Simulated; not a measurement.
# Collinear magnetic orders of Mn3AlC

A self-consistent run ends on one state, which hangs on the start. Several orders of Mn3AlC are therefore started and their energies compared.

Method: PBEsol; plane-wave spin-polarised DFT, collinear, default PAW files, self-consistent single point.

In doubt: warnings of the run leave room for a lower electronic state (step 3), so energies may not be the lowest and differences between runs may mislead.

## Step 1: The starting structure

The structure is cubic, space group Pm-3m (No. 221). The conventional cell has a = 3.961 Å, b = 3.961 Å, c = 3.961 Å, α = 90.00°, β = 90.00°, γ = 90.00°. Nearest to Mn lie 2 C at 1.98 Å and 8 Mn at 2.80 Å and 4 Al at 2.80 Å. Nearest to Al lie 12 Mn at 2.80 Å. Nearest to C lie 6 Mn at 1.98 Å. Farther neighbours are not listed.

## Step 2: Start 1: ferro +++

The first start has every moment pointing the same way.

File input.yaml:

```yaml
crystal:
  lattice:
    - [3.96074753, 0.0, 0.0]
    - [0.0, 3.96074753, 0.0]
    - [0.0, 0.0, 3.96074753]
  atoms:
    - { symbol: Mn, position: [0.0, 0.5, 0.5], spin: 3.5 }
    - { symbol: Mn, position: [0.5, 0.5, 0.0], spin: 3.5 }
    - { symbol: Mn, position: [0.5, 0.0, 0.5], spin: 3.5 }
    - { symbol: Al, position: [0.0, 0.0, 0.0] }
    - { symbol: C, position: [0.5, 0.5, 0.5] }
magnetization:
  spin_polarized: true
kpoints:
  mp_grid: { grid: [8, 8, 8] }
hamiltonian:
  xc: pbesol
scf:
  occupations: { method: fermi_dirac, width: 0.15 }
checkpoint:
  write: ground.run
  compress: false
  write_wavefunctions: false
  write_every: 100000
output:
  write_density: true
  write_potential: true
  elf: true
  volumetric_format: npy
```

Launch:

```
$ dft run input.yaml --threads 4 --pin off --max-ram 8192MiB --backend cpu --events-out ev --progress --plain --runs-dir out
```

Numbers of over 12 decimals in the logs are rounded to 6 here.

Log:

```text
band count auto-derived: 39 (N_el = 52.0; filled up to band 26; 38 by the electrons, moments and atoms)
Engine: dft, aarch64-unknown-linux-gnu
Pseudopotentials: kind: paw
Pseudopotential: Mn, paw, valence charge 15, recommended cutoff 420 eV (normal), Mn.paw
Pseudopotential: Al, paw, valence charge 3, recommended cutoff 420 eV (normal), Al.paw
Pseudopotential: C, paw, valence charge 4, recommended cutoff 420 eV (normal), C.paw
Functional definition: PBEsol
  exchange = pbesol_x
  correlation = pbesol_c
Crystal: 5 atoms, lattice volume = 62.134 Å³
Basis set: ecut = 420 eV, 1213 PW (Γ)
Bands: 39, of which v1, the nominal top of the filled ones, is band 26 counted from 1 (25 counted from 0)
Symmetry: 48 space group operations
Space group: Pm-3m (ITA 221), of the structure as read, at distance tolerance 4.0e-5 Å
Magnetic group: BNS 221.92 (UNI 1594), of the structure as read, at distance tolerance 4.0e-5 Å
k-points: 35 of 512
Non-local potential: Mn, projectors of the file, l = 0: 3, l = 1: 2, l = 2: 3, l = 3: 1
Non-local potential: Al, projectors of the file, l = 0: 2, l = 1: 2, l = 2: 1
Non-local potential: C, projectors of the file, l = 0: 2, l = 1: 2, l = 2: 1
PAW form: soft (Blöchl's): semilocal exchange-correlation on the pseudo side does not see the compensation charge
PAW frozen core: Mn, regenerated for the run's functional, and the local potential with it (the file was generated under x = pbe(κ = 0.804, μ = 0.219515), c = pbe(β = 0.066725))
PAW frozen core: Al, regenerated for the run's functional, and the local potential with it (the file was generated under x = pbe(κ = 0.804, μ = 0.219515), c = pbe(β = 0.066725))
PAW frozen core: C, regenerated for the run's functional, and the local potential with it (the file was generated under x = pbe(κ = 0.804, μ = 0.219515), c = pbe(β = 0.066725))
PAW one-centre angular grid: Mn, 590 points (default); XC on 64 Gauss nodes
PAW one-centre angular grid: Al, 110 points (default); XC on 64 Gauss nodes
PAW one-centre angular grid: C, 110 points (default); XC on 64 Gauss nodes
Initial density: superposition of atomic densities (chi_scale 0.1, normalization cell, long waves kept (reshape's long-wave potential 0.01 eV rms))
Starting moments: Σ|m| = 10.5 μB on 3 of 5 sites
Initial wavefunctions: pseudopotential atomic-orbital guess
Functional: x = pbesol(κ = 0.804, μ = 0.123457), c = pbesol(β = 0.046)
SCF iter   1: F=—  HF=-12378.890438 eV  |F-HF|=—  |Δ(HF+E_count)|=         —  Δρ=1.38e-1 (↑1.38e-1 ↓8.36e-2)  dr2=5.01e0  dr2_m=6.44e0  M=5.661 μB ∫|m|=6.206 μB  β_m=0.30  ethr=3.10e-3  ⟨swp⟩=6.1  Hψ=9471  notcnv=0
Mixer restart at iter 1: flushing history
preconditioner: auto → Kerker (q_TF=auto, 2.649 Å⁻¹)  [metal: Δε(μ)=0.011 eV  Ē_g=7.683 eV  σ=0.150 eV  W_gap=0.02  n_scr=18 (ndim 8)  ℏωp=24.9 eV  f_vac=0.000  D(μ)=5.41/eV (n_scr^D=80)]
spin=Collinear: Kerker preconditioning applied to the charge; magnetization (m = ρ↑ − ρ↓) channel mixes plain (no charge-response kernel on spin).
SCF iter   2: F=—  HF=-12376.359184 eV  |F-HF|=—  |Δ(HF+E_count)|=    2.53e0  Δρ=4.66e-2 (↑4.40e-2 ↓4.66e-2)  dr2=1.21e0  dr2_m=1.03e0  M=6.728 μB ∫|m|=7.378 μB  β_m=0.38  ethr=3.10e-3  ⟨swp⟩=2.9  Hψ=4850  notcnv=0  defer=56
SCF iter   3: F=—  HF=-12377.271478 eV  |F-HF|=—  |Δ(HF+E_count)|=   9.12e-1  Δρ=3.38e-2 (↑2.16e-2 ↓3.38e-2)  dr2=5.43e-1  dr2_m=3.92e-1  M=6.533 μB ∫|m|=7.273 μB  β_m=0.69  ethr=2.33e-3  ⟨swp⟩=2.3  Hψ=3377  notcnv=0  defer=56
SCF iter   4: F=—  HF=-12378.163741 eV  |F-HF|=—  |Δ(HF+E_count)|=   8.92e-1  Δρ=1.57e-2 (↑1.57e-2 ↓1.31e-2)  dr2=1.19e-1  dr2_m=1.03e-1  M=5.936 μB ∫|m|=6.749 μB  β_m=0.85  ethr=1.04e-3  ⟨swp⟩=3.4  Hψ=5530  notcnv=0  defer=67
SCF iter   5: F=—  HF=-12378.074330 eV  |F-HF|=—  |Δ(HF+E_count)|=         —  Δρ=5.78e-3 (↑5.78e-3 ↓3.69e-3)  dr2=1.25e-2  dr2_m=1.11e-2  M=5.837 μB ∫|m|=6.651 μB  β_m=0.85  ethr=2.30e-4  ⟨swp⟩=2.0  Hψ=4544  notcnv=0  defer=68
Mixer restart at iter 5: flushing history
SCF iter   6: F=—  HF=-12378.084759 eV  |F-HF|=—  |Δ(HF+E_count)|=   1.04e-2  Δρ=4.56e-3 (↑4.56e-3 ↓1.47e-3)  dr2=6.26e-3  dr2_m=4.59e-3  M=5.772 μB ∫|m|=6.574 μB  β_m=0.92  ethr=2.41e-5  ⟨swp⟩=1.7  Hψ=3255  notcnv=0  defer=68
SCF iter   7: F=—  HF=-12378.089635 eV  |F-HF|=—  |Δ(HF+E_count)|=   4.88e-3  Δρ=5.95e-3 (↑5.95e-3 ↓1.36e-3)  dr2=1.03e-2  dr2_m=6.69e-3  M=5.838 μB ∫|m|=6.643 μB  β_m=0.65  ethr=1.20e-5  ⟨swp⟩=2.0  Hψ=5337  notcnv=0  defer=74
SCF iter   8: F=—  HF=-12378.086148 eV  |F-HF|=—  |Δ(HF+E_count)|=   3.49e-3  Δρ=2.55e-4 (↑2.55e-4 ↓2.39e-4)  dr2=1.33e-4  dr2_m=7.17e-7  M=5.782 μB ∫|m|=6.581 μB  β_m=0.80  ethr=1.20e-5  ⟨swp⟩=2.0  Hψ=4978  notcnv=0  defer=68
SCF iter   9: F=—  HF=-12378.086153 eV  |F-HF|=—  |Δ(HF+E_count)|=   4.60e-6  Δρ=1.45e-4 (↑1.45e-4 ↓7.09e-5)  dr2=2.08e-5  dr2_m=1.68e-6  M=5.786 μB ∫|m|=6.586 μB  β_m=0.90  ethr=2.55e-7  ⟨swp⟩=2.0  Hψ=3819  notcnv=0  defer=68
SCF iter  10: F=—  HF=-12378.086145 eV  |F-HF|=—  |Δ(HF+E_count)|=   7.41e-6  Δρ=2.47e-5 (↑1.59e-5 ↓2.47e-5)  dr2=8.28e-7  dr2_m=4.75e-8  M=5.784 μB ∫|m|=6.584 μB  β_m=0.95  ethr=4.00e-8  ⟨swp⟩=2.1  Hψ=3593  notcnv=0  defer=68
SCF iter  11: F=—  HF=-12378.086146 eV  |F-HF|=—  |Δ(HF+E_count)|=   3.61e-7  Δρ=1.53e-5 (↑1.44e-5 ↓1.53e-5)  dr2=1.19e-7  dr2_m=1.05e-7  M=5.785 μB ∫|m|=6.585 μB  β_m=0.98  ethr=1.59e-9  ⟨swp⟩=2.0  Hψ=3515  notcnv=0  defer=68
SCF iter  12: F=—  HF=-12378.086145 eV  |F-HF|=—  |Δ(HF+E_count)|=   3.35e-8  Δρ=1.14e-5 (↑1.14e-5 ↓3.33e-6)  dr2=4.66e-8  dr2_m=2.61e-8  M=5.785 μB ∫|m|=6.585 μB  β_m=0.99  ethr=2.29e-10  ⟨swp⟩=2.0  Hψ=3668  notcnv=0  defer=68
SCF iter  13: F=-12378.086145 eV  HF=-12378.086145 eV  |F-HF|=6.38e-10  |Δ(HF+E_count)|=   1.10e-8  Δρ=6.89e-7 (↑4.02e-7 ↓6.89e-7)  dr2=8.73e-10  dr2_m=2.16e-11  M=5.785 μB ∫|m|=6.585 μB  ethr=8.97e-11  ⟨swp⟩=5.2  Hψ=8102  notcnv=0
SCF 1 converged in 13 iterations: F = -12378.086145 eV  dr2 = 8.73e-10
  greatest PAW one-centre occupation: 1.000 electrons in one spin orbital (limit 2), on the Mn atom at site 1 (counted from 0), in its partial waves of l = 1
SCF converged after 13 iterations
Magnetization: 5.7853 μB (28.8927 up, 23.1073 down)
Absolute magnetization: 6.5852 μB (∫|ρ↑−ρ↓|, with the PAW one-centre terms)
Spin contamination: 0.1286 ħ² per cell (⟨S²⟩ above its minimum at these occupations)
Per-site moments (μB) at R_I (Å): [(1.793251, 0.816904), (1.793251, 0.816904), (1.793251, 0.816904), (-0.130207, 1.155277), (-0.166951, 0.816904)]
Free energy (F): -12378.086145 eV
Harris-Foulkes:  -12378.086145 eV  (|F-HF|=6.38e-10)
Internal energy: -12377.716379 eV  (E = F + TS)
E sigma→0 (E₀):  -12377.901262 eV
Entropy (-TS):   -0.369767 eV (-73.953 meV/atom)
Fermi energy:    13.449528 eV
--- Per-component energies (eV) ---
  E_band       = -728.441440
  E_kinetic    = 1026.003207
  E_local      = -6825.070920  (includes V_loc(G=0)·N_el)
  E_nonlocal   = 763.115291
  E_hartree    = 2866.413821
  E_xc         = -425.664932
  E_vxc        = -523.779371  (∫ρ·V_xc dr)
  E_paw        = -4359.537165  (= ΣΔE_a)
  E_vpaw       = -901.540086  (= ΣTr[D̂ρ^β])
  E_aug_tail   = -0.000025  (compensation charges beyond the density's cutoff)
  E_ewald      = -5423.524847
  E_core_change = 0.549190  (= ΣΔE_core)
  E_smearing   = -0.369767  (= −TS)
  E_closure    = 0.000000  (closes the sum)
  Σ components = -12378.086145   (vs F -12378.086145, Δ=0.00e0)
--- Band table (eV; the first three rows and the last of 70) ---
  k-point 0 ↑: bands = [... 22 lower, 12.1208, 12.1208, 12.1208, 12.4728, 12.4728, 13.3061, 13.4945, 13.4945, ... 9 higher]
  k-point 1 ↑: bands = [... 22 lower, 12.0750, 12.1601, 12.1601, 12.4692, 12.4758, 13.2380, 13.4946, 13.5847, ... 9 higher]
  k-point 2 ↑: bands = [... 22 lower, 11.9556, 12.1916, 12.2221, 12.2221, 12.4786, 13.0439, 13.4950, 13.8436, ... 9 higher]
  k-point 34 ↓: bands = [... 22 lower, 12.8625, 13.3263, 13.3263, 13.3263, 14.6760, 14.6760, 15.3186, 15.3186, ... 9 higher]
```

The job ended after 6.7 s (4 threads of Arm Neoverse V1, shared host; peak memory 0.54 GiB).

Site moment by atom:

| atom | site moment (μB) |
| --- | --- |
| Mn1 | 1.79 |
| Mn2 | 1.79 |
| Mn3 | 1.79 |
| Al4 | -0.13 |
| C5 | -0.17 |

The run ends ferromagnetic, with moments up to 1.79 μB.

Spin density in the ac plane at fractional y = 0.500, with atoms of Mn and C within 0.2 Å of it.

Ten even steps from '_' (-0.1 e/Å³) to '@' (3.7 e/Å³), each cell a mean:
```
__________::==**==..________
__________....::..__________
____________________________
____________________________
::..______________________..
**--..__________________..==
@@++..__________________::**
##==..__________________..==
--..____________________..::
____________________________
____________________________
____________......__________
__________..==++--..________
__________--##@@**::________
```
Columns run along a (4.0 Å), rows up along c (4.0 Å). Atoms in or near the plane, at fractional coordinates: Mn at (0.00, 0.50), Mn at (0.50, 0.00), C at (0.50, 0.50).

Valence density in the ac plane at fractional y = 0.500, with atoms of Mn and C within 0.2 Å of it. It is the smooth field of the valence electrons, not physical close to the nuclei.

Ten even steps from '_' (0 e/Å³) to '@' (25 e/Å³), each cell a mean:
```
__________..++##==..________
____________..::..__________
____________________________
____________________________
..________________________..
**--____________________..==
@@++..__________________::##
##==..__________________..++
::..______________________..
____________________________
____________________________
____________....____________
__________..==++--__________
__________::##@@**..________
```
Columns run along a (4.0 Å), rows up along c (4.0 Å). Atoms in or near the plane, at fractional coordinates: Mn at (0.00, 0.50), Mn at (0.50, 0.00), C at (0.50, 0.50).

ELF in the ac plane at fractional y = 0.500, with atoms of Mn and C within 0.2 Å of it. It is the smooth field of the valence electrons, not physical close to the nuclei.

Values, 14 rows by 14 columns, each cell a mean:
```
0.33 0.33 0.27 0.17 0.24 0.53 0.76 0.82 0.72 0.43 0.19 0.20 0.30 0.33
0.29 0.30 0.29 0.21 0.17 0.33 0.52 0.59 0.48 0.26 0.17 0.24 0.30 0.30
0.18 0.20 0.26 0.27 0.21 0.19 0.25 0.28 0.23 0.19 0.23 0.28 0.24 0.20
0.22 0.18 0.18 0.26 0.37 0.43 0.45 0.46 0.45 0.42 0.35 0.23 0.17 0.19
0.49 0.39 0.21 0.23 0.50 0.70 0.72 0.71 0.72 0.66 0.42 0.19 0.26 0.43
0.79 0.67 0.37 0.24 0.56 0.72 0.52 0.38 0.58 0.72 0.45 0.23 0.48 0.72
0.88 0.79 0.47 0.27 0.58 0.66 0.26 0.07 0.38 0.71 0.46 0.28 0.59 0.82
0.82 0.72 0.40 0.25 0.57 0.71 0.44 0.26 0.52 0.72 0.45 0.25 0.52 0.76
0.61 0.49 0.25 0.22 0.53 0.73 0.71 0.66 0.72 0.70 0.43 0.19 0.33 0.53
0.28 0.22 0.17 0.25 0.42 0.53 0.57 0.58 0.56 0.50 0.37 0.21 0.17 0.24
0.17 0.18 0.23 0.28 0.25 0.22 0.25 0.27 0.24 0.23 0.26 0.27 0.21 0.17
0.25 0.27 0.29 0.23 0.17 0.25 0.40 0.47 0.37 0.21 0.18 0.26 0.29 0.27
0.33 0.33 0.27 0.18 0.22 0.49 0.72 0.79 0.67 0.39 0.18 0.20 0.30 0.33
0.34 0.33 0.25 0.17 0.28 0.61 0.82 0.88 0.79 0.49 0.22 0.18 0.29 0.33
```
Columns run along a (4.0 Å), rows up along c (4.0 Å). Atoms in or near the plane, at fractional coordinates: Mn at (0.00, 0.50), Mn at (0.50, 0.00), C at (0.50, 0.50).

## Step 3: Order 2, typed as ferri ++−

Now an order with opposed moments, at the same cutoff and smearing.

input.yaml, the sections that differ from step 2:

```yaml
crystal:
  lattice:
    - [3.96074753, 0.0, 0.0]
    - [0.0, 3.96074753, 0.0]
    - [0.0, 0.0, 3.96074753]
  atoms:
    - { symbol: Mn, position: [0.0, 0.5, 0.5], spin: 3.5 }
    - { symbol: Mn, position: [0.5, 0.5, 0.0], spin: 3.5 }
    - { symbol: Mn, position: [0.5, 0.0, 0.5], spin: -3.5 }
    - { symbol: Al, position: [0.0, 0.0, 0.0] }
    - { symbol: C, position: [0.5, 0.5, 0.5] }
# magnetization, kpoints, hamiltonian, scf, checkpoint: as in step 2
# output: removed
```

Log:

```text
[...]
Crystal: 5 atoms, lattice volume = 62.134 Å³
Basis set: ecut = 420 eV, 1213 PW (Γ)
Bands: 39, of which v1, the nominal top of the filled ones, is band 26 counted from 1 (25 counted from 0)
Symmetry: 16 space group operations
[...]
k-points: 75 of 512
[...]
Starting moments: Σ|m| = 10.5 μB on 3 of 5 sites
[...]
SCF iter   1: F=—  HF=-12379.096878 eV  |F-HF|=—  |Δ(HF+E_count)|=         —  Δρ=1.26e-1 (↑1.26e-1 ↓9.43e-2)  dr2=5.58e0  dr2_m=6.02e0  M=1.259 μB ∫|m|=6.472 μB  β_m=0.30  ethr=3.10e-3  ⟨swp⟩=5.6  Hψ=20165  notcnv=0  defer=13
[...]
SCF iter  14: F=-12377.970238 eV  HF=-12377.970238 eV  |F-HF|=3.79e-9  |Δ(HF+E_count)|=   3.65e-9  Δρ=1.43e-6 (↑1.36e-6 ↓1.43e-6)  dr2=4.14e-9  dr2_m=2.70e-10  M=0.714 μB ∫|m|=5.930 μB  ethr=1.52e-10  ⟨swp⟩=1.0  Hψ=13901  notcnv=0
SCF 1 converged in 14 iterations: F = -12377.970238 eV  dr2 = 4.14e-9
[...]
WARN: an SCF from ferromagnetic starting moments (3.50, 3.50, 3.50, 0.00, 0.00 Bohr magnetons, atom by atom) was not made, by what the run has read of turns of its moments that order reads lower: the deck asks for what bars it, or types moments that do (magnetization.spin_polarized, in the input reference, names some of the keys), or the run goes by scf.lower_state_search: light, the default, which as a rule tries one only behind a close that has lost an order of both signs, or on which an open d or half-filled 4f shell of a PAW file has lost a moment that was set nearer to Hund's than to what is left; [rest of the remark cut]
SCF converged after 14 iterations
Magnetization: 0.7143 μB (26.3572 up, 25.6428 down)
Absolute magnetization: 5.9316 μB (∫|ρ↑−ρ↓|, with the PAW one-centre terms)
[...]
Per-site moments (μB) at R_I (Å): [(1.389349, 0.816904), (1.389349, 0.816904), (-2.072016, 0.816904), (-0.034686, 1.155277), (-0.029313, 0.816904)]
Free energy (F): -12377.970238 eV
[...]
Internal energy: -12377.592252 eV  (E = F + TS)
E sigma→0 (E₀):  -12377.781245 eV
Entropy (-TS):   -0.377986 eV (-75.597 meV/atom)
Fermi energy:    13.379338 eV
[...]
```

Run time: 10 s. Hardware: 4 threads; peak memory 0.66 GiB.

Site moment by atom:

| atom | site moment (μB) |
| --- | --- |
| Mn1 | 1.39 |
| Mn2 | 1.39 |
| Mn3 | -2.07 |
| Al4 | -0.03 |
| C5 | -0.03 |

The run ends ferrimagnetic, with moments up to 2.07 μB, 23.2 meV an atom above the first run in free energy.

[end of part 1 of 2]

[Logs and program files are shortened in this print: banners, set-up blocks, solver, clock and traceback lines can be left out without a mark of their own.]

[Logs are printed without paths, hosts, clocks, repeated set-up lines and the standing remarks that a program may print on its own settings, such as how far it seeks lower states.]

[Hosts, paths, dates, database ids (printed as entryN), source tags and the programs' standing remarks are cut or masked in the printed files.]

[Where a cell is said to come from a database of computed structures, the database is the Materials Project.]
